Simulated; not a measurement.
## Angle-resolved view of monolayer P, strain -1 %

Aim: the bands that angle-resolved photoemission would see on monolayer P, strain -1 %, and the vacuum level.

Calculated with an electronic-structure code; DFT, PBEsol, plane-wave PAW, scalar-relativistic; PAW set soft_1.

### 1. The starting structure

The cell holds 4 atoms: 4 P. Its edges and angles: a = 4.336 Å, b = 3.283 Å, c = 17.131 Å, α = 90.0°, β = 90.0°, γ = 90.0°. It derives from P. How the cell was made: sheets cut from a layered crystal; 1 sheet; biaxial strain (%): -1. Regions: L1, 2 atoms (2 P); L2, 2 atoms (2 P). Vacuum lies along c.

### 2. Relaxation

Levels and vacuum steps follow bond lengths, so the atoms are relaxed first. A dispersion term is on.

input.yaml

```yaml
crystal:
  lattice:
    - [4.335507, 0.0, 0.0]
    - [0.0, 3.283236, 0.0]
    - [0.0, 0.0, 17.13076816]
  atoms:
    - { symbol: P, position: [0.41932, 0.0, 0.562191261] }
    - { symbol: P, position: [0.08068, 0.5, 0.562191261] }
    - { symbol: P, position: [0.91932, 0.5, 0.437808739] }
    - { symbol: P, position: [0.58068, 0.0, 0.437808739] }
kpoints:
  mp_grid: { grid: [6, 6, 1] }
scf:
  occupations: { method: fermi_dirac, width: 0.02 }
  n_extra_bands: 8
hamiltonian:
  xc: pbesol
  pseudopotentials: { kind: paw, paw: { folder: soft_1 }, xc_functional: pbe }
  dispersion: d3bj
output:
  forces: true
  write_potential: true
  volumetric_format: []
relax:
  f_tol: 0.03
  max_steps: 45
```

On the command line:

```bash
$ dft run input.yaml --threads 4 --pin off --max-ram 11264MiB --backend cpu --events-out ev --progress --plain --runs-dir out
```

Numbers of over 12 decimals in the logs are rounded to 6 here.

The log of the run:

```text
scf.n_extra_bands = 8 over 10 filled bands (N_el = 20.0): the run solves 18 bands
Engine: dft, aarch64-unknown-linux-gnu
Pseudopotentials: kind: paw
Pseudopotential: P, paw, valence charge 5, recommended cutoff 420 eV (normal), soft_1/P.paw
Functional definition: PBEsol
  exchange = pbesol_x
  correlation = pbesol_c
Crystal: 4 atoms, lattice volume = 243.848 Å³
Basis set: ecut = 420 eV, 4765 PW (Γ), exchange–correlation on 60×48×240 points (8 copies of the dense FFT grid, shifted against one another)
Bands: 18, of which v1, the nominal top of the filled ones, is band 10 counted from 1 (9 counted from 0)
Symmetry: 8 space group operations
Space group: Pmna (ITA 53), of the structure as read, at distance tolerance 6.2e-5 Å
k-points: 16 of 36
Non-local potential: P, projectors of the file, l = 0: 2, l = 1: 2, l = 2: 1
PAW form: soft (Blöchl's): semilocal exchange-correlation on the pseudo side does not see the compensation charge
PAW frozen core: P, regenerated for the run's functional, and the local potential with it (the file was generated under x = pbe(κ = 0.804, μ = 0.219515), c = pbe(β = 0.066725))
PAW one-centre angular grid: P, 110 points (default); XC on 64 Gauss nodes
Initial density: superposition of atomic densities (neutral atoms: chi_scale 0, normalization atom)
Initial wavefunctions: pseudopotential atomic-orbital guess
Functional: x = pbesol(κ = 0.804, μ = 0.123457), c = pbesol(β = 0.046)
SCF iter   1: F=—  HF=-2960.891824 eV  |F-HF|=—  |Δ(HF+E_count)|=         —  Δρ=2.22e-2  dr2=8.80e-1  ethr=3.10e-3  ⟨swp⟩=11.8  Hψ=2767  notcnv=0
preconditioner: auto → Resta (q_TF=auto, 1.798 Å⁻¹)  ε∞=2.0  [insulator: Δε(μ)=0.672 eV  Ē_g=10.458 eV  σ=0.020 eV  W_gap=1.00  n_scr=18 (ndim 8)  ℏωp=10.6 eV  f_vac=0.606  D(μ)=0.00/eV (n_scr^D=0)  ε∞_Penn≈2.0  vacuum switching on, ρ_ref=7.9e-3 e/Å³]
SCF iter   2: F=—  HF=-2960.676754 eV  |F-HF|=—  |Δ(HF+E_count)|=   2.15e-1  Δρ=1.12e-2  dr2=2.09e-1  ethr=3.10e-3  ⟨swp⟩=1.1  Hψ=419  notcnv=0  defer=6
SCF iter   3: F=—  HF=-2960.621221 eV  |F-HF|=—  |Δ(HF+E_count)|=   5.55e-2  Δρ=6.67e-4  dr2=1.40e-3  ethr=1.05e-3  ⟨swp⟩=3.0  Hψ=475  notcnv=0  defer=47
SCF iter   4: F=—  HF=-2960.621348 eV  |F-HF|=—  |Δ(HF+E_count)|=   1.28e-4  Δρ=2.11e-4  dr2=1.74e-4  ethr=7.01e-6  ⟨swp⟩=3.3  Hψ=631  notcnv=0  defer=48
SCF iter   5: F=-2960.621391 eV  HF=-2960.621390 eV  |F-HF|=8.81e-7  |Δ(HF+E_count)|=   4.13e-5  Δρ=5.38e-5  dr2=1.85e-5  ethr=1.13e-7  ⟨swp⟩=12.4  Hψ=2443  notcnv=0
SCF 1 converged in 5 iterations: F = -2960.621391 eV  dr2 = 1.85e-5
  greatest PAW one-centre occupation: 0.803 electrons in one spin orbital (limit 2), on the P atom at site 3 (counted from 0), in its partial waves of l = 0
relax step   1: F+E_penalty+E_count = -2960.62139051 eV  Δ(F+E_penalty+E_count) = +0.000e0 eV  max|allowed force component| = 1.725e-1 eV/Å  Δτ_max = 0.0000 Å  (5 SCF iters, dr2 threshold 2.25e-5 eV, accepted)
Initial density: handed on by an earlier stage of this run
Initial wavefunctions: those handed on with the density
iter 1 solved again at ethr=3.56e-7 eV; its pass at ethr=3.10e-3 eV (dr2=7.12e-5 eV) is discarded
SCF iter   1: F=—  HF=-2960.623897 eV  |F-HF|=—  |Δ(HF+E_count)|=         —  Δρ=2.25e-4  dr2=1.07e-4  ethr=3.56e-7  ⟨swp⟩=3.4  Hψ=1411  notcnv=0  defer=46
preconditioner: auto → Resta (q_TF=auto, 1.798 Å⁻¹)  ε∞=2.1  [insulator: Δε(μ)=0.546 eV  Ē_g=10.257 eV  σ=0.020 eV  W_gap=1.00  n_scr=18 (ndim 8)  ℏωp=10.6 eV  f_vac=0.623  D(μ)=0.00/eV (n_scr^D=0)  ε∞_Penn≈2.1  vacuum switching on, ρ_ref=7.6e-3 e/Å³]
SCF iter   2: F=—  HF=-2960.623876 eV  |F-HF|=—  |Δ(HF+E_count)|=   2.14e-5  Δρ=1.09e-4  dr2=1.72e-5  ethr=3.56e-7  ⟨swp⟩=2.4  Hψ=358  notcnv=0  defer=46
SCF iter   3: F=—  HF=-2960.623878 eV  |F-HF|=—  |Δ(HF+E_count)|=   1.92e-6  Δρ=2.69e-5  dr2=2.07e-6  ethr=8.62e-8  ⟨swp⟩=2.1  Hψ=404  notcnv=0  defer=46
SCF iter   4: F=-2960.623878 eV  HF=-2960.623878 eV  |F-HF|=5.79e-8  |Δ(HF+E_count)|=   3.46e-7  Δρ=4.24e-6  dr2=8.04e-8  ethr=9.30e-9  ⟨swp⟩=12.2  Hψ=2029  notcnv=0
SCF 2 converged in 4 iterations: F = -2960.623878 eV  dr2 = 8.04e-8
relax step   2: F+E_penalty+E_count = -2960.62387839 eV  Δ(F+E_penalty+E_count) = -2.488e-3 eV  max|allowed force component| = 7.902e-2 eV/Å  Δτ_max = 0.0044 Å  (4 SCF iters, dr2 threshold 1.86e-6 eV, accepted)
SCF iter   1: F=—  HF=-2960.624583 eV  |F-HF|=—  |Δ(HF+E_count)|=         —  Δρ=1.86e-4  dr2=5.61e-5  ethr=4.01e-6  ⟨swp⟩=3.4  Hψ=986  notcnv=0  defer=46
preconditioner: auto → Resta (q_TF=auto, 1.798 Å⁻¹)  ε∞=2.1  [insulator: Δε(μ)=0.585 eV  Ē_g=10.253 eV  σ=0.020 eV  W_gap=1.00  n_scr=18 (ndim 8)  ℏωp=10.6 eV  f_vac=0.623  D(μ)=0.00/eV (n_scr^D=0)  ε∞_Penn≈2.1  vacuum switching on, ρ_ref=7.6e-3 e/Å³]
SCF iter   2: F=—  HF=-2960.624566 eV  |F-HF|=—  |Δ(HF+E_count)|=   1.73e-5  Δρ=9.33e-5  dr2=1.15e-5  ethr=2.81e-7  ⟨swp⟩=1.6  Hψ=496  notcnv=0  defer=46
SCF iter   3: F=—  HF=-2960.624564 eV  |F-HF|=—  |Δ(HF+E_count)|=   1.70e-6  Δρ=1.06e-5  dr2=3.09e-7  ethr=5.75e-8  ⟨swp⟩=2.2  Hψ=403  notcnv=0  defer=46
SCF iter   4: F=-2960.624564 eV  HF=-2960.624564 eV  |F-HF|=3.65e-9  |Δ(HF+E_count)|=   4.66e-8  Δρ=2.93e-6  dr2=1.98e-8  ethr=5.00e-10  ⟨swp⟩=12.0  Hψ=1936  notcnv=0
SCF 3 converged in 4 iterations: F = -2960.624564 eV  dr2 = 1.98e-8
  greatest PAW one-centre occupation: 0.804 electrons in one spin orbital (limit 2), on the P atom at site 2 (counted from 0), in its partial waves of l = 0
relax step   3: F+E_penalty+E_count = -2960.62456397 eV  Δ(F+E_penalty+E_count) = -6.856e-4 eV  max|allowed force component| = 1.057e-3 eV/Å  Δτ_max = 0.0038 Å  (4 SCF iters, accepted)
NSCF: frozen V_eff on 16 k-points
the band table was solved once a step of the walk had ended and its energy, with any forces and stress, was formed, with the checks that follow a solve (2732 applications of the Hamiltonian). They found nothing against the state; the energy, forces and stress were not computed again (output.eigenvalues in the input reference)
SCF converged after 4 iterations
Free energy (F): -2960.624564 eV
Harris-Foulkes:  -2960.624564 eV  (|F-HF|=3.65e-9)
Internal energy: -2960.624564 eV  (E = F + TS)
E sigma→0 (E₀):  -2960.624564 eV
Entropy (-TS):   -0.000000 eV (-0.000 meV/atom)
Fermi energy:    -0.827956 eV
--- Per-component energies (eV) ---
  E_band       = -148.628939
  E_kinetic    = 274.259373
  E_local      = -4376.432025  (includes V_loc(G=0)·N_el)
  E_nonlocal   = 130.735103
  E_hartree    = 2048.311253
  E_xc         = -287.809551
  E_vxc        = -243.073939  (∫ρ·V_xc dr)
  E_paw        = -2172.753632  (= ΣΔE_a)
  E_vpaw       = -30.739863  (= ΣTr[D̂ρ^β])
  E_aug_tail   = -0.000001  (compensation charges beyond the density's cutoff)
  E_ewald      = 1423.594217
  E_disp       = -0.713685  (pairwise vdW)
  E_core_change = 0.184385  (= ΣΔE_core)
  E_smearing   = -0.000000  (= −TS)
  E_closure    = -0.000000  (closes the sum)
  Σ components = -2960.624564   (vs F -2960.624564, Δ=0.00e0)
--- Forces (eV/Å), atoms counted from 1 ---
  atom   1  P      0.00105660     0.00000000     0.00092741
  atom   2  P     -0.00105660     0.00000000     0.00092741
  atom   3  P      0.00105660     0.00000000    -0.00092741
  atom   4  P     -0.00105660     0.00000000    -0.00092741
  max |Σ_I F_I| component: 2.17e-19 eV/Å
--- Band table (eV; the first three rows and the last of 16) ---
  k-point 0: bands = [... 6 lower, -4.7273, -3.1806, -2.9343, -1.1198, -0.5361, 0.2814, 1.5597, 2.4112, ... 4 higher]
  k-point 1: bands = [... 6 lower, -5.7499, -3.9672, -3.0084, -1.2625, -0.2097, 0.9124, 2.5759, 3.0000, ... 4 higher]
  k-point 2: bands = [... 6 lower, -4.9022, -3.8563, -3.0372, -2.1649, -0.3246, 0.7220, 0.8893, 1.5330, ... 4 higher]
  k-point 15: bands = [... 6 lower, -6.2337, -6.2337, -2.5602, -2.5602, 1.2017, 1.2017, 3.3654, 3.3654, ... 4 higher]
--- Relaxed structure (3 steps of the walk, 3 accepted, 0 SCFs on fresh bases) ---
  F+E_penalty+E_count = -2960.62456397 eV   max|allowed force component| = 1.057e-3 eV/Å
  atoms:
    - { symbol: P, position: [0.420959, 0.0, 0.561961] }
    - { symbol: P, position: [0.079041, 0.5, 0.561961] }
    - { symbol: P, position: [0.920959, 0.5, 0.438039] }
    - { symbol: P, position: [0.579041, 0.0, 0.438039] }
```

The job ended after 2.6 s (4 threads of Arm Neoverse V1, shared host; peak memory 0.47 GiB; 9.5 s of CPU time).

Step by step:

```tsv
step	energy less that of the first step (eV)	largest force component (eV/Å)
1	0.0000	0.1725
2	-0.0025	0.0790
3	-0.0032	0.0011
```

Forces are held to the 8 operations that the run works with; a distortion that breaks them can't arise in this run.

Final coordinates:

```xyz
4
Lattice="4.3355 0.0000 0.0000 0.0000 3.2832 0.0000 0.0000 0.0000 17.1308" Properties=species:S:1:pos:R:3
P     1.8251    0.0000    9.6268
P     0.3427    1.6416    9.6268
P     3.9928    1.6416    7.5039
P     2.5104    0.0000    7.5039
```

A gap read on the k-mesh alone can miss the band edges.

This step gave:

| Item | Value |
| --- | --- |
| free energy | -2960.6246 eV |
| Fermi energy | -0.8280 eV |
| symmetry operations | 8 |
| gap on the k-mesh | 0.5837 eV |
| ionisation potential, upper face | 4.851 eV |
| upper vacuum level less the lowest empty level (Kohn–Sham affinity) | 4.267 eV |
| ionisation potential, lower face | 4.851 eV |

The relaxation ends 0.8 meV an atom lower, with a largest force component of 0.0011 eV/Å.

### 3. Bands by layer

The main run: bands along the zone's path, the projected DOS and the planar potential.

input.yaml

```yaml
crystal:
  lattice:
    - [4.335507, 0.0, 0.0]
    - [0.0, 3.283236, 0.0]
    - [0.0, 0.0, 17.13076816]
  atoms:
    - { symbol: P, position: [0.4209589054, 0.0, 0.561961009] }
    - { symbol: P, position: [0.0790410946, 0.5, 0.561961009] }
    - { symbol: P, position: [0.9209589054, 0.5, 0.438038991] }
    - { symbol: P, position: [0.5790410946, 0.0, 0.438038991] }
kpoints:
  mp_grid: { grid: [6, 8, 1] }
scf:
  occupations: { method: fermi_dirac, width: 0.02 }
  n_extra_bands: 8
hamiltonian:
  xc: pbesol
  pseudopotentials: { kind: paw, paw: { folder: soft_1 }, xc_functional: pbe }
output:
  forces: true
  write_potential: true
  volumetric_format: []
  dos:
    projected: true
    de: 0.05
    e_range: [-30, 12]
    method: { smearing: { sigma: 0.12, scheme: gaussian } }
  eigenstates:
    kpoints:
      - [0.5, 0.0, 0.0]
      - [0.45, 0.0, 0.0]
      - [0.4, 0.0, 0.0]
      - [0.35, 0.0, 0.0]
      - [0.3, 0.0, 0.0]
      - [0.25, 0.0, 0.0]
      # [... 40 more points ...]
      - [0.5, 0.07142857, 0.0]
      - [0.5, 0.03571429, 0.0]
    e_range: [-8.0, 6.0]
    unfold:
      supercell_matrix: [[1, 0, 0], [0, 1, 0], [0, 0, 1]]
      layers:
        axis: 3
        edges: [0.204541, 0.408851, 0.464975, 0.535025, 0.591148, 0.795459]
```

The log of the run:

```text
[...]
Crystal: 4 atoms, lattice volume = 243.848 Å³
Basis set: ecut = 420 eV, 4765 PW (Γ), exchange–correlation on 60×48×240 points (8 copies of the dense FFT grid, shifted against one another)
Bands: 18, of which v1, the nominal top of the filled ones, is band 10 counted from 1 (9 counted from 0)
Symmetry: 8 space group operations
[...]
k-points: 20 of 48
[...]
SCF iter   1: F=—  HF=-2960.186390 eV  |F-HF|=—  |Δ(HF+E_count)|=         —  Δρ=2.22e-2  dr2=8.71e-1  ethr=3.10e-3  ⟨swp⟩=12.2  Hψ=3513  notcnv=0
[...]
SCF iter   8: F=-2959.917721 eV  HF=-2959.917721 eV  |F-HF|=1.23e-9  |Δ(HF+E_count)|=   3.58e-8  Δρ=8.80e-7  dr2=1.99e-9  ethr=5.00e-10  ⟨swp⟩=20.5  Hψ=3407  notcnv=0
SCF 1 converged in 8 iterations: F = -2959.917721 eV  dr2 = 1.99e-9
[...]
NSCF: frozen V_eff on 48 k-points
SCF converged after 8 iterations
Free energy (F): -2959.917721 eV
[...]
Internal energy: -2959.917721 eV  (E = F + TS)
E sigma→0 (E₀):  -2959.917721 eV
Entropy (-TS):   -0.000000 eV (-0.000 meV/atom)
Fermi energy:    -0.827228 eV
[...]
--- Forces (eV/Å), atoms counted from 1 ---
  atom   1  P      0.01496612    -0.00000000     0.03075838
  atom   2  P     -0.01496612    -0.00000000     0.03075838
  atom   3  P      0.01496612    -0.00000000    -0.03075838
  atom   4  P     -0.01496612    -0.00000000    -0.03075838
  max |Σ_I F_I| component: 8.33e-17 eV/Å
--- Band table (eV; the first three rows and the last of 20) ---
  k-point 0: bands = [... 6 lower, -4.7299, -3.1817, -2.9368, -1.1211, -0.5372, 0.2798, 1.5581, 2.4087, ... 4 higher]
  k-point 1: bands = [... 6 lower, -5.5954, -3.7368, -3.0763, -1.1665, -0.3530, 1.4192, 1.6961, 2.7882, ... 4 higher]
  k-point 2: bands = [... 6 lower, -5.3842, -4.0352, -2.9148, -1.6189, 0.0342, 0.1905, 1.9769, 2.5457, ... 4 higher]
  k-point 19: bands = [... 6 lower, -6.2351, -6.2351, -2.5611, -2.5611, 1.2003, 1.2003, 3.3633, 3.3633, ... 4 higher]
```

Wall time 4.3 s (4 threads); peak memory 0.51 GiB; 16 s of CPU time.

Numbers from this step:

```yaml
free_energy: -2959.9177 eV
fermi_energy: -0.8272 eV
gap_on_the_k_mesh: 0.5839 eV
zero_of_energy: valence-band maximum
share_of_occupied_states_in_no_projected_shell: 0.0172 of the occupied states in the window
ionisation_potential_upper_face: 4.853 eV
upper_vacuum_level_less_the_lowest_empty_level_kohn_sham_affinity: 4.269 eV
ionisation_potential_lower_face: 4.853 eV
```

A(k,E), total over k along the path and E. Zero: valence-band maximum.

Values in eV⁻¹, 12 rows by 16 columns, each cell a mean:
```
2.6 1.2 1.1 1.5 1.2 0.8 1.1 1.1 2.2 2.2 1.1 0.3 1.7 2.6 2.7 2.7
1.9 2.2 1.1 0.6 1.1 0.4 1.8 1.4 1.5 1.0 1.9 1.8 0.7 0.3 1.2 2.0
0.3 0.8 1.8 1.1 0.5 1.7 1.3 2.7 2.1 1.2 0.1 0.1 0.1 0.1 0.1 0.2
0.1 0.3 0.3 1.6 1.3 0.3 0.5 0.2 0.3 0.1 0.1 0.0 0.0 0.0 0.1 0.1
1.1 0.9 1.0 0.5 0.4 0.9 0.5 0.1 0.1 0.1 0.1 0.1 0.1 0.1 1.3 1.6
0.9 0.9 1.7 1.0 0.5 0.9 1.1 0.8 1.1 1.9 1.9 1.9 1.8 1.8 0.8 0.5
2.1 1.7 0.5 1.1 1.5 0.6 1.3 2.4 1.5 0.2 0.1 0.1 0.3 0.4 0.3 1.2
1.9 1.6 1.1 0.9 0.3 0.7 0.8 1.0 1.5 1.0 0.1 0.1 1.1 1.8 2.2 2.8
0.3 1.0 1.8 1.3 1.7 1.0 0.7 0.5 0.3 1.1 1.3 0.8 1.0 0.1 1.1 0.2
0.0 0.1 0.3 1.1 1.5 2.2 1.9 1.6 1.8 1.9 2.6 2.8 0.2 0.8 0.7 0.0
0.0 0.0 0.7 1.0 0.9 0.8 0.2 0.1 0.1 0.2 0.3 0.6 1.9 1.3 0.0 0.0
0.0 0.5 0.4 0.1 0.1 0.1 0.5 0.0 0.0 0.0 0.0 0.0 0.1 0.1 0.0 0.0
```
Columns: k along the path (Å⁻¹) from 0 to 3.36; rows upwards: E (eV) from -7.41 to 3.54.

A(k,E), top over k along the path and E. Zero: valence-band maximum.

Values in eV⁻¹, 12 rows by 16 columns, each cell a mean:
```
0.38 0.11 0.08 0.13 0.11 0.08 0.14 0.25 0.49 0.41 0.14 0.05 0.34 0.41 0.52 0.42
0.30 0.33 0.12 0.07 0.09 0.04 0.29 0.21 0.18 0.13 0.40 0.43 0.15 0.05 0.12 0.29
0.04 0.15 0.32 0.14 0.11 0.29 0.19 0.32 0.24 0.13 0.02 0.02 0.01 0.01 0.01 0.03
0.02 0.04 0.05 0.38 0.33 0.06 0.06 0.03 0.03 0.02 0.01 0.01 0.01 0.01 0.01 0.01
0.11 0.12 0.21 0.10 0.11 0.23 0.12 0.02 0.02 0.02 0.03 0.03 0.02 0.02 0.16 0.16
0.10 0.18 0.24 0.11 0.09 0.15 0.23 0.18 0.23 0.43 0.46 0.46 0.43 0.32 0.10 0.05
0.21 0.20 0.05 0.16 0.19 0.09 0.19 0.39 0.27 0.04 0.03 0.03 0.05 0.08 0.06 0.10
0.36 0.12 0.07 0.06 0.03 0.08 0.09 0.11 0.20 0.14 0.01 0.01 0.15 0.34 0.45 0.51
0.07 0.23 0.26 0.19 0.17 0.10 0.07 0.05 0.03 0.15 0.16 0.09 0.12 0.02 0.08 0.02
0.01 0.01 0.05 0.12 0.18 0.26 0.20 0.14 0.14 0.16 0.29 0.32 0.02 0.06 0.05 0.01
0.00 0.01 0.11 0.18 0.17 0.12 0.02 0.01 0.01 0.02 0.03 0.07 0.19 0.11 0.00 0.00
0.00 0.07 0.06 0.01 0.01 0.02 0.07 0.00 0.00 0.00 0.01 0.01 0.01 0.01 0.00 0.00
```
Columns: k along the path (Å⁻¹) from 0 to 3.36; rows upwards: E (eV) from -7.41 to 3.54.

A(k,E), middle over k along the path and E. Zero: valence-band maximum.

Ten even steps from '_' (0.00 eV⁻¹) to '@' (1.17 eV⁻¹), each cell a mean:
```
##--..::------==::..::....__..----::..++______..==------==##
..----::....::::--__..::..::..__--++++..____--****####++..__
....::::::..____==..__::::::....::__++##****==..____..--==::
--==++++::____::__::__::==::::--__::==____________________::
______..==----..__..++....++**==--++________________________
__________::..........----::..::==..________________________
____________::....__________________________________________
__::::____::::::::::..______________________________________
==..__..::..________..::______________________________++**++
==..__..::____________..::__________....::::..____..==....==
..--..::..::..____....::..--....++==----::::======--________
..--==..____..::..______::--++++____________________________
**++==__________........::::====__________________....__::**
++::++==..______________..--::::++..__________..++++++**@@**
..::..==------::______..--..____..==..________==..____--::..
____::::==....::::..--::__________..==::____==..______--____
________::==----**++....::++####--____==--==::______--______
____________::....--**##**++--::**%%**++%%##______::::______
__________..::----==--::..________..::--..::==::::==________
________..--::..____..______________________..====__________
______....__________________________________________________
______..____________________________________________________
```
Columns: k along the path (Å⁻¹) from 0 to 3.36; rows upwards: E (eV) from -7.41 to 3.54.

Peaks of A(k,E) at the labelled points: for each region the eleven nearest the zero at most, each over 6 % of that point's highest, and the highest may be left out; weight and spread sum the levels within three half widths or 0.3 eV, so near peaks share levels. Peaks of the spectral function, the first 40 of 72 rows:

```tsv
point	weight on	E (eV)	A (1/eV)	weight near the peak	rms spread of levels (eV)
X	total	-3.27	6.536	2	0
X	total	-2.63	6.54	2	0
X	total	-0.95	6.403	2	0
X	total	2.03	6.435	2	0
X	total	3.33	7.368	4	0.12
X	top	-3.27	1.541	0.48	0
X	top	-2.63	0.443	0.127	0
X	top	-0.95	0.611	0.19	0
X	top	2.03	1.01	0.314	0
X	top	3.35	0.791	0.663	0.105
X	middle	-3.27	1.543	0.473	0
X	middle	-2.63	1.428	0.435	0
X	middle	-0.95	2.166	0.679	0
X	middle	2.03	0.976	0.302	0
X	middle	3.33	1.37	0.672	0.119
Γ	total	-4.93	3.334	1	0
Γ	total	-4.41	3.372	1	0
Γ	total	-3.61	3.285	1	0
Γ	total	-2.05	3.667	2	0.122
Γ	total	-1.83	3.682	2	0.122
Γ	total	-0.01	3.312	1	0
Γ	total	0.57	3.324	1	0
Γ	total	1.39	3.277	1	0
Γ	total	2.67	3.283	1	0
Γ	total	3.53	3.341	1	0
Γ	top	-4.93	0.33	0.096	0
Γ	top	-4.41	0.567	0.172	0
Γ	top	-3.61	0.188	0.054	0
Γ	top	-2.07	0.591	0.26	0.116
Γ	top	-1.83	0.368	0.26	0.116
Γ	top	-0.01	0.739	0.224	0
Γ	top	0.57	0.857	0.262	0
Γ	top	1.39	0.384	0.114	0
Γ	top	2.67	0.363	0.11	0
Γ	top	3.53	0.181	0.045	0
Γ	middle	-4.93	1.021	0.315	0
Γ	middle	-4.41	0.288	0.073	0
Γ	middle	-3.61	0.869	0.269	0
Γ	middle	-2.05	0.348	0.204	0.122
Γ	middle	-1.83	0.413	0.204	0.122
```

(Continued in part 2 of 2.)

[Logs are printed without paths, hosts, clocks, repeated set-up lines and the standing remarks that a program may print on its own settings, such as how far it seeks lower states.]

[Hosts, paths, dates, database ids (printed as entryN), source tags and the programs' standing remarks are cut or masked in the printed files.]

[Maps of the electrostatic potential energy from the program leave out the sawtooth potential of an applied field or a dipole correction, so their vacuum need not be flat; work functions include it.]
